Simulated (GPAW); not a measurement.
# A GW chain in GPAW: SrHfN2 (R-3m)

How does a plane-wave GW calculation on SrHfN2 (R-3m) run from the first input to the gap?

Calculated with GPAW 26.7.0; LDA and many-body steps on it, plane waves.

## 1. The starting structure

It takes space group R-3m (No. 166, trigonal). Conventional cell: a = 3.357 Å, b = 3.357 Å, c = 17.766 Å, α = 90.00°, β = 90.00°, γ = 120.00°. Nearest to Sr lie 6 N at 2.64 Å. Nearest to Hf lie 6 N at 2.26 Å. N has 3 Hf at 2.26 Å and 3 Sr at 2.64 Å nearest. Farther neighbours and most contacts between anions are not listed.

Structure file:

```cif
data_structure
_symmetry_space_group_name_H-M 'P 1'
_symmetry_Int_Tables_number 1
_cell_length_a 6.2311
_cell_length_b 6.2311
_cell_length_c 6.2311
_cell_angle_alpha 31.252
_cell_angle_beta 31.252
_cell_angle_gamma 31.252
_cell_volume 57.79
loop_
_atom_site_label
_atom_site_type_symbol
_atom_site_fract_x
_atom_site_fract_y
_atom_site_fract_z
_atom_site_occupancy
Sr1 Sr 0.00000 0.00000 0.00000 1
Hf2 Hf 0.50000 0.50000 0.50000 1
N3 N 0.23263 0.23263 0.23263 1
N4 N 0.76737 0.76737 0.76737 1
```

The cell and positions are those that the Materials Project relaxed with its own functionals (PBE, PBE+U or r2SCAN), kept fixed. Spin-orbit coupling is left out unless a step names it.

## 2. Ground state

This step: GPAW 26.7.0; DFT, LDA, plane waves, PAW.

The ground-state density comes first.

File run.py:

```python
import json
import numpy as np
from gpaw.mpi import world
from ase import Atoms
from gpaw import GPAW, PW, FermiDirac

atoms = Atoms(['Sr', 'Hf', 'N', 'N'],
    cell=[[1.6783631056, 0.9690033908, 5.9220280018],
      [-1.6783631056, 0.9690033908, 5.9220280018],
      [0.0000000000, -1.9380067816, 5.9220280018]],
    scaled_positions=[[0.0000000000, 0.0000000000, 0.0000000000],
      [0.5000000000, 0.5000000000, 0.5000000000],
      [0.2326320000, 0.2326320000, 0.2326320000],
      [0.7673680000, 0.7673680000, 0.7673680000]],
    pbc=(True, True, True))
calc = GPAW(mode=PW(600),
    xc='LDA',
    kpts={'size': (8, 8, 8), 'gamma': True},
    occupations=FermiDirac(0.001),
    nbands=-8,
    convergence={'density': 1e-6, 'bands': -3},
    maxiter=100,
    txt='gs.txt')
atoms.calc = calc
res = {'energy': atoms.get_potential_energy()}
kpts = calc.get_ibz_k_points()
res['kpts'] = kpts
res['eigenvalues'] = [calc.get_eigenvalues(kpt=k) for k in range(len(kpts))]
res['n_electrons'] = calc.get_number_of_electrons()
calc.write('gs.gpw')

if world.rank == 0:
    with open('result.json', 'w') as f:
        json.dump(res, f, default=lambda x: x.tolist())
```

On the command line:

```console
$ mpirun -n 4 gpaw python run.py
```

Numbers of over 12 decimals in the logs are rounded to 6 here.

The log of the run:

```text
__  _  _
 | _ |_)|_||  |
 |__||  | ||/\| - 26.7.0

Input parameters:
  mode=PW(ecut=600.0),
  convergence={'density': 1e-06, 'bands': -3},
  kpts=MonkhorstPack(size=(8, 8, 8), gamma=True),
  maxiter=100,
  nbands=-8,
  occupations=Occupations(name='fermi-dirac', width=0.001, fixmagmom=False),
  xc=XC(name='LDA')
  [... matrices ...]
Diagonalizing LCAO Hamiltonian
Converting LCAO to pw mode

       N

       Hf

       N

       Sr

Atoms  # Å, Bohr magnetons
|   | symbol |         x |        y |         z |    initial magnetic moments |
| 0 |     Sr |  0.000000 | 0.000000 |  0.000000 | ( 0.0000,  0.0000,  0.0000) |
| 1 |     Hf |  0.000000 | 0.000000 |  8.883042 | ( 0.0000,  0.0000,  0.0000) |
| 2 |      N | -0.000000 | 0.000000 |  4.132960 | ( 0.0000,  0.0000,  0.0000) |
| 3 |      N |  0.000000 | 0.000000 | 13.633124 | ( 0.0000,  0.0000,  0.0000) |

Unit cell  # Å
| periodic |         x |         y |        z |  lengths |    angles |
|      yes |  1.678363 |  0.969003 | 5.922028 | 6.231074 | 31.251628 |
|      yes | -1.678363 |  0.969003 | 5.922028 | 6.231074 | 31.251628 |
|      yes |  0.000000 | -1.938007 | 5.922028 | 6.231074 | 31.251628 |

Number of symmetries: 12
Symmetry operations  # r_c * U_cc + t_c -> r_c
|    | kind |            matrix            |
|  0 |  E   |  1, 0, 0,  0, 1, 0,  0, 0, 1 |
|  1 |  σ   |  1, 0, 0,  0, 0, 1,  0, 1, 0 |
|  2 |  σ   |  0, 1, 0,  1, 0, 0,  0, 0, 1 |
|  3 |  C3  |  0, 1, 0,  0, 0, 1,  1, 0, 0 |
|  4 |  C3  |  0, 0, 1,  1, 0, 0,  0, 1, 0 |
|  5 |  σ   |  0, 0, 1,  0, 1, 0,  1, 0, 0 |
|  6 |  C2  |  0, 0,-1,  0,-1, 0, -1, 0, 0 |
|  7 |  S6  |  0, 0,-1, -1, 0, 0,  0,-1, 0 |
|  8 |  S6  |  0,-1, 0,  0, 0,-1, -1, 0, 0 |
|  9 |  C2  |  0,-1, 0, -1, 0, 0,  0, 0,-1 |
| 10 |  C2  | -1, 0, 0,  0, 0,-1,  0,-1, 0 |
| 11 |  i   | -1, 0, 0,  0,-1, 0,  0, 0,-1 |

BZ-sampling:
  Number of BZ points: 512
  Number of IBZ points: 65

  Monkhorst-Pack size: [8, 8, 8]
  Monkhorst-Pack shift: [0.0625, 0.0625, 0.0625]

K-points  # in reciprocal-cell coordinates
|     |                                coordinates |     weight |
|   0 | (  0.00000000,   0.00000000,   0.00000000) | 0.00195312 |
|   1 | (  0.12500000,   0.00000000,  -0.12500000) | 0.01171875 |
|   2 | (  0.12500000,   0.00000000,   0.00000000) | 0.01171875 |
|   3 | (  0.12500000,   0.12500000,  -0.12500000) | 0.01171875 |
|   4 | (  0.12500000,   0.12500000,   0.00000000) | 0.01171875 |
|   5 | (  0.12500000,   0.12500000,   0.12500000) | 0.00390625 |
|   6 | (  0.25000000,  -0.12500000,  -0.12500000) | 0.01171875 |
|   7 | (  0.25000000,   0.00000000,  -0.25000000) | 0.01171875 |
|   8 | (  0.25000000,   0.00000000,  -0.12500000) | 0.02343750 |
|   9 | (  0.25000000,   0.00000000,   0.00000000) | 0.01171875 |
| ... |                                            |            |
|  64 | (  0.50000000,   0.50000000,   0.50000000) | 0.00195312 |

Plane wave coefficients: 1961
Cutoff: 600.0 eV

Spin-components: 1 (collinear spins)
Bands:           24
Projectors:      21
Spin-degeneracy: 2
Datatype:        complex128

  Storage: CPU
  Wave functions: 48_796_800 bytes (12_199_200 per core)
  Projectors: 58_962_800 bytes (14_740_700 per core)
  [... matrices ...]
Parallelization:
  kpt:    4
  domain: 1
  band:   1

Density:
  Valence electrons: 32.0
  Components: 1
  Grid points: [36 36 36]
  Charge: 0.0  # |e|

Potential:
  Grid points: [36 36 36]

species:
  Sr:
    name:    Strontium
    Z:       38.0
    valence: 10
    core:    28
    charge:  0.0  # [|e|]
    compensation charges:
      type: gauss
      rc: 0.40  # [Å]
      lmax: 2
    cutoffs:
      filter: 2.39  # [Å]
      core: 1.85  # [Å]
    projectors
    | kind |    occ | energy [eV] | rcut [Å] |
    |   4s |  2.000 |     -40.901 |    1.291 |
    |   5s |  2.000 |      -3.641 |    1.291 |
    |   4p |  6.000 |     -22.864 |    1.291 |
    |    p |        |       4.348 |    1.291 |
    |    d |        |       0.000 |    1.254 |

    Using partial waves for Sr as LCAO basis

  Hf:
    name:    Hafnium
    Z:       72.0
    valence: 12
    core:    60
    charge:  0.0  # [|e|]
    compensation charges:
      type: gauss
      rc: 0.41  # [Å]
      lmax: 2
    cutoffs:
      filter: 2.36  # [Å]
      core: 4.02  # [Å]
    projectors
    | kind |    occ | energy [eV] | rcut [Å] |
    |   5s |  2.000 |     -66.988 |    1.397 |
    |   6s |  2.000 |      -5.250 |    1.397 |
    |   5p |  6.000 |     -35.740 |    1.307 |
    |   6p |  0.000 |      -1.470 |    1.307 |
    |   5d |  2.000 |      -2.880 |    1.334 |
    |    d |        |      24.331 |    1.334 |

    Using partial waves for Hf as LCAO basis

  N:
    name:    Nitrogen
    Z:       7.0
    valence: 5
    core:    2
    charge:  0.0  # [|e|]
    compensation charges:
      type: gauss
      rc: 0.18  # [Å]
      lmax: 2
    cutoffs:
      filter: 1.11  # [Å]
      core: 0.96  # [Å]
    projectors
    | kind |    occ | energy [eV] | rcut [Å] |
    |   2s |  2.000 |     -18.420 |    0.603 |
    |   2p |  3.000 |      -7.237 |    0.529 |
    |    s |        |       8.791 |    0.603 |
    |    p |        |      19.974 |    0.529 |
    |    d |        |       0.000 |    0.577 |

    Using partial waves for N as LCAO basis

Reference energy: -498979.812439  # eV

eigensolver:
  PPCG
  Converge bands: -3
  niter=2

density mixing:
  MSR1-Mixer
  Pratt-step length: 0.05
  Maximum mixing coefficient: 0.75
  Old densities: 10
  SVD Regularization: 0.005
  Good broyden scale: 1.0
  Trust region scale: 1.0
  Backstep threshold: 4.0
  History deletion threshold: 6.0
  Fourier metric: weight=20.0, sigma=0.015

occupation numbers:
  Fermi-Dirac:
    width: 0.0010  # eV

poisson solver:
  ecut: 4800.0  # eV

xc functional:
  name: None

Initialization done in: 3.053 s

convergence criteria:
- Maximum integral of absolute [dens]ity change: 1e-06 electrons / valence electron
- Maximum [total energy] change in last 3 cyles: 0.0005 eV / valence electron
- Maximum integral of absolute [eigenst]ate change: 4e-08 eV^2 / valence electron
maximum number of iterations: 100

SCF iterations
|iter     |     time |      energy | eigst |  dens |
|iter:   1|  |  -38.868028 | +1.01 |       |
|iter:   2|  |  -37.489485 | -0.31 | -0.82 |
|iter:   3|  |  -34.516452 | +0.08 | -0.88 |
|iter:   4|  |  -34.491346 | -1.84 | -1.49 |
|iter:   5|  |  -34.486067 | -2.19 | -1.70 |
|iter:   6|  |  -34.484538c| -2.90 | -2.64 |
|iter:   7|  |  -34.484366c| -4.05 | -2.98 |
|iter:   8|  |  -34.484378c| -5.02 | -3.41 |
|iter:   9|  |  -34.484379c| -5.44 | -4.06 |
|iter:  10|  |  -34.484379c| -5.78 | -5.00 |
|iter:  11|  |  -34.484379c| -6.00 | -5.69 |
|iter:  12|  |  -34.484379c| -6.26 | -6.42c|
|iter:  13|  |  -34.484379c| -6.85 | -7.17c|
|iter:  14|  |  -34.484379c| -7.47c| -7.80c|

Converged in 14 steps
SCF loop duration: 32.684 s (2.335 s/step)
Energy contributions relative to reference atoms: (reference = -498979.812439)
  [... matrices ...]
Energy contributions:
  Kinetic:          20.928074
  Coulomb:         -20.060844
  Zero:             -0.794476
  External:          0.000000
  Xc:              -34.557133
  Entropy:          -0.000000
  Spinorbit:         0.000000
  ----------------------------
  Free energy:     -34.484379
  Extrapolated:    -34.484379

dipole moment: (0.000000, 0.000000, -69.404588)  # |e|*Ang

Fermi level: 8.541
Eigenvalues  # (at kpt = [0.000, 0.000, 0.000])
| band index |      eig [eV] | occ [0-2] |
|          0 |       -52.598 |     2.000 |
|        ... |               |           |
|          8 |        -5.172 |     2.000 |
|          9 |        -2.577 |     2.000 |
|         10 |         3.927 |     2.000 |
|         11 |         5.544 |     2.000 |
|         12 |         5.544 |     2.000 |
|         13 |         8.237 |     2.000 |
|         14 |         8.434 |     2.000 |
|         15 |         8.434 |     2.000 |
|         16 |        10.706 |     0.000 |
|         17 |        11.365 |     0.000 |
|         18 |        11.365 |     0.000 |
|         19 |        11.930 |     0.000 |
|         20 |        13.776 |     0.000 |
|         21 |        13.776 |     0.000 |
|         22 |        14.722 |     0.000 |
|         23 |        15.333 |     0.000 |

Gap: 0.249 eV
Transition (v -> c):
  (s=0, k=0, n=15, [0.00, 0.00, 0.00]) -> (s=0, k=60, n=16, [0.50, 0.50, 0.00])
Direct/indirect transitions are different
Direct gap: 0.815 eV
Transition at: (s=0, k=60, n=15, [0.50, 0.50, 0.00])
# Writing to gs.gpw (mode='')
  [... matrices ...]
```

Wall time 37 s (4 MPI ranks of Arm Neoverse V2, shared host); peak memory 1.1 GiB; 2.5 min of CPU time.

This step gave:

* total energy: -34.48 eV
* gap: 0.2486 eV
* k of the valence top: 0, 0, 0
* k of the conduction bottom: 0.5, 0.5, 0
* least direct gap: 0.8151 eV

The gap is indirect, with the least direct gap 0.57 eV higher.

## 3. Empty states on the mesh, 4×4×4 mesh, 204 bands

The sums over transitions need many empty states on a uniform mesh; this step solves for them.

File run.py:

```python
import json
import numpy as np
from gpaw.mpi import world
from gpaw import GPAW

calc = GPAW('gs.gpw').fixed_density(kpts={'size': (4, 4, 4), 'gamma': True},
    parallel={'domain': 1, 'band': 1},
    txt='nscf.txt')
calc.diagonalize_full_hamiltonian(nbands=204)
calc.write('full.gpw', mode='all')
res = {}
kpts = calc.get_ibz_k_points()
res['kpts'] = kpts
res['eigenvalues'] = [calc.get_eigenvalues(kpt=k) for k in range(len(kpts))]
res['n_electrons'] = calc.get_number_of_electrons()

if world.rank == 0:
    with open('result.json', 'w') as f:
        json.dump(res, f, default=lambda x: x.tolist())
```

On the command line:

```console
$ mpirun -n 4 gpaw python run.py
```

The log of the run:

```text
Diagonalizing LCAO Hamiltonian
Converting LCAO to pw mode
convergence criteria:
- Maximum integral of absolute [eigenst]ate change: 4e-08 eV^2 / valence electron
maximum number of iterations: 100

SCF iterations
|iter     |     time |      energy | eigst |  dens |
|iter:   1|  |             | +1.06 |       |
|iter:   2|  |             | -0.23 |       |
|iter:   3|  |             | -1.28 |       |
[...]
|iter:  21|  |             | -6.94 |       |
|iter:  22|  |             | -7.20 |       |
|iter:  23|  |             | -7.45c|       |
SCF steps: 23
  __  _  _
 | _ |_)|_||  |
 |__||  | ||/\| - 26.7.0

Input parameters:
  mode=PW(ecut=600.0),
  convergence={'density': 1e-06, 'bands': -3},
  gpts=array([36, 36, 36]),
  kpts=MonkhorstPack(size=(4, 4, 4), gamma=True),
  maxiter=100,
  nbands=24,
  occupations=Occupations(name='fermi-dirac', width=0.001, fixmagmom=False),
  parallel={'domain': 1, 'band': 1},
  xc=XC(name='LDA')
Matrix size: 1955x1955
# Writing to full.gpw (mode='all')
  [... matrices ...]

timing:  # [seconds]
  Total: 29.375  # ━━━━━━━━━━━━━━━━━━━━━━━━━━━━━━━━━━━━━━━━━━━━━━━━━━━━━━━━━━
```

Elapsed: 42 s, on 4 MPI ranks; peak memory 2.2 GiB.

This step gave:

| Quantity | Value |
| --- | --- |
| gap | 0.2486 eV |
| k of the valence top | 0, 0, 0 |
| k of the conduction bottom | 0.5, 0.5, 0 |
| least direct gap | 0.8151 eV |
| k points computed | 13 |
| lowest point of the top converged band, above the valence top | 114.8583 eV |

On this mesh the gap is 0.249 eV.

## 4. Screening and self-energy, 4×4×4 mesh, 90 bands, screening to 78 eV

Now the one-shot GW correction: screening in the RPA, then the self-energy of the levels asked for.

This step: G0W0 on LDA, plane waves, PAW.

File run.py:

```python
import json
import numpy as np
from gpaw.mpi import world
from gpaw.response.g0w0 import G0W0

gw = G0W0('full.gpw',
    filename='gw',
    kpts=[0, 10],
    bands=(14, 18),
    ecut=78,
    nbands=90,
    integrate_gamma='WS',
    ppa=True)
gw.calculate()
res = {mode: {k: v for k, v in r.items() if k != 'sigma_eskwn'}
       for mode, r in gw.all_results.items()}

if world.rank == 0:
    with open('result.json', 'w') as f:
        json.dump(res, f, default=lambda x: x.tolist())
```

On the command line:

```console
$ mpirun -n 4 gpaw python run.py
```

The log of the run:

```text
Using integrator: PointIntegrator
FrequencyGridDescriptor(from 0.000+0.000j to 0.000+27.211j eV, 2 points)
Nonperiodic BCs:  [False False False]
Using integrator: PointIntegrator
FrequencyGridDescriptor(from 0.000+0.000j to 0.000+27.211j eV, 2 points)
Nonperiodic BCs:  [False False False]
  ___  _ _ _
 |   || | | |
 | | || | | |
 |__ ||_____|
 |___|

BZ k-points: Symmetries present (total): 12

  [... matrices ...]
64 k-points: 4 x 4 x 4 Monkhorst-Pack grid + [1/8,1/8,1/8]
13 k-points in the irreducible part of the Brillouin zone
       k-points in crystal coordinates                weights
   0:     0.00000000    0.00000000    0.00000000          1/64
   1:     0.25000000    0.00000000   -0.25000000          6/64
   2:     0.25000000    0.00000000    0.00000000          6/64
   3:     0.25000000    0.25000000   -0.25000000          6/64
   4:     0.25000000    0.25000000    0.00000000          6/64
   5:     0.25000000    0.25000000    0.25000000          2/64
   6:     0.50000000    0.00000000    0.00000000          3/64
   7:     0.50000000    0.25000000   -0.25000000          6/64
   8:     0.50000000    0.25000000    0.00000000         12/64
   9:     0.50000000    0.25000000    0.25000000          6/64
          ...
  12:     0.50000000    0.50000000    0.50000000          1/64

Distributing spins, k-points and bands (1 x 2 x 4) over 4 processes
Number of blocks: 1

Quasi particle states:
k-points (IBZ indices): [0, 10]
Band range: (14, 18)
  [... matrices ...]
Computational parameters:
Plane wave cut-off: 78 eV
Number of bands: 90
Coulomb cutoff: None
Broadening: 0.1 eV

fxc modes: GW
Kernel: RPA
Using Godby-Needs plasmon-pole approximation:
  Fitting energy: i*E0, E0 = 1.000 Hartree
Summing all q:

Calculating screened Coulomb potential
No Coulomb truncation
FrequencyGridDescriptor(from 0.000+0.000j to 0.000+27.211j eV, 2 points)
Removing empty qpoint cache files...

Calculating chi0 body with:
    Ground state adapter containing:
    Number of spins: 1
    Number of kpoints: 64
    Number of irreducible kpoints: 13
    Number of completely occupied states: 16
    Number of partially occupied states: 16
    Occupied states memory: 11.390625 M / cpu

    Linear response parametrization:
    q_c: [0.0, 0.0, 0.0]
    Number of frequency points: 2
    Planewave cutoff: 78.0
    Number of bands: 90
    Number of planewaves: 99
    Broadening (eta): 1e-06
    comm.size: 4
    kncomm.size: 4
    blockcomm.size: 1

    Memory estimate of potentially large arrays:
        chi0_wGG: 0.299103 M / cpu
Integrating chi0 body.

Symmetries of q_c:
    Direct symmetries (Uq -> q): 12
    Indirect symmetries (TUq -> q): 0
In total 12 allowed symmetries.

  [... matrices ...]
13 groups of equivalent kpoints. 79.6875% reduction.

Integral kind: response function
Integrating chi0 head and wings.

Symmetries of q_c:
    Direct symmetries (Uq -> q): 12
    Indirect symmetries (TUq -> q): 0
In total 12 allowed symmetries.

  [... matrices ...]
13 groups of equivalent kpoints. 79.6875% reduction.

Integral kind: response function wings

Calculating chi0 body with:
    Ground state adapter containing:
    Number of spins: 1
    Number of kpoints: 64
    Number of irreducible kpoints: 13
    Number of completely occupied states: 16
    Number of partially occupied states: 16
    Occupied states memory: 11.390625 M / cpu

    Linear response parametrization:
[... the further q-points ...]

Results:
f:      Occupation numbers
eps:     KS-eigenvalues [eV]
vxc:     KS vxc [eV]
exx:     Exact exchange [eV]
sigma:   Self-energies [eV]
dsigma:  Self-energy derivatives
Z:       Renormalization factors
qp:      QP-energies [eV]

k-point 0 (0): (0.000, 0.000, 0.000)                GW
band       f     eps     vxc     exx   sigma  dsigma       Z      qp
                                                                   GW
  14   1.000   8.434 -17.851 -20.676   3.206  -0.284   0.779   8.731
  15   1.000   8.434 -17.851 -20.676   3.206  -0.284   0.779   8.731
  16   0.000  10.706 -13.380  -7.851  -4.289  -0.216   0.822  11.725
  17   0.000  11.365 -16.379 -10.423  -4.417  -0.226   0.816  12.620

k-point 1 (10): (0.500, 0.500, 0.000)                GW
band       f     eps     vxc     exx   sigma  dsigma       Z      qp
                                                                   GW
  14   1.000   7.736 -17.738 -20.941   3.435  -0.285   0.778   7.916
  15   1.000   7.867 -17.643 -20.525   3.178  -0.283   0.779   8.098
  16   0.000   8.682 -12.997  -8.412  -3.562  -0.215   0.823   9.523
  17   0.000  13.236 -17.237 -10.758  -4.701  -0.251   0.800  14.658
```

Elapsed: 1.8 min, on 4 MPI ranks; peak memory 2.1 GiB; 7.2 min of CPU time.

This step gave:

```
G0W0 gap on the points computed              : 0.7926 eV
least direct G0W0 gap on the computed points : 1.426 eV
Z at the valence top                         : 0.7788
Z at the conduction bottom                   : 0.8229
starting gap on the mesh                     : 0.2486 eV
k of the valence top                         : 0, 0, 0
k of the conduction bottom                   : 0.5, 0.5, 0
```

The gap on the mesh goes from 0.25 eV to 0.79 eV, a correction of +0.54 eV.

Limits: finite bands, cutoff and mesh; model gap, bands may invert with spin-orbit coupling; no spin-orbit coupling. v1 is the top filled band, c1 the lowest empty one. The levels before and after the correction (eV, zero at the valence-band top of each column):

```
           conduction bottom  valence top
Kohn-Sham               0.25         0.00
     G0W0               0.79         0.00
```

```
                    level  energy (eV)
Kohn-Sham         Γ v2-v1        0.000
Kohn-Sham            Γ c1        2.273
Kohn-Sham            Γ c2        2.931
Kohn-Sham  (0.5 0.5 0) v2       -0.698
Kohn-Sham  (0.5 0.5 0) v1       -0.567
Kohn-Sham  (0.5 0.5 0) c1        0.249
Kohn-Sham  (0.5 0.5 0) c2        4.802
     G0W0         Γ v2-v1        0.000
     G0W0            Γ c1        2.994
     G0W0            Γ c2        3.889
     G0W0  (0.5 0.5 0) v2       -0.814
     G0W0  (0.5 0.5 0) v1       -0.633
     G0W0  (0.5 0.5 0) c1        0.793
     G0W0  (0.5 0.5 0) c2        5.927
```

## 5. Where the time went

Times are wall times on 4 MPI ranks of Arm Neoverse V2, shared host, good to a factor of about two.

```
                     step     time  share  memory (GiB)
             ground state     37 s   20 %           1.1
 empty states on the mesh     42 s   23 %           2.2
screening and self-energy  1.8 min   58 %           2.1
```

## 6. Results

- LDA gap: 0.25 eV, indirect
- G0W0 gap on the mesh: 0.79 eV
- GW settings: 4×4×4 mesh, 90 bands, screening to 78 eV, Godby-Needs plasmon pole
- known limits: not at the basis limit; no spin-orbit coupling

In words: G0W0 moves the gap on the mesh from 0.25 eV to 0.79 eV (+0.54 eV), with Z of 0.78 and 0.82 at the edges. Only 2 of the mesh's irreducible points were corrected, so a valley elsewhere could overtake. The dearest step here is «screening and self-energy». Bands and cutoff are finite, so the gap is not at the basis limit. The miss can reach some tenths of an eV and take either sign; the mesh is an error of its own. These stock PAW sets were not made for GW; the filled d or f shell of Hf lies in the frozen core, which bears on start and correction. In the G0W0 run levels were corrected at 2 k points alone, so a gap called «on the mesh» is the least over those, and an edge elsewhere would be missed. The many-body steps are scalar-relativistic: spin-orbit coupling is not in them.

[Paths, hosts, dates, memory and timing lines, banners, echoed tables and standing remarks are left out of the program output.]

[Logs are printed without paths, hosts, clocks, repeated set-up lines and the standing remarks that a program may print on its own settings, such as how far it seeks lower states.]

[Runs of the session that timed out or met a known fault of the program may be left out.]

[Hosts, paths, dates, database ids (printed as entryN), source tags and the programs' standing remarks are cut or masked in the printed files.]
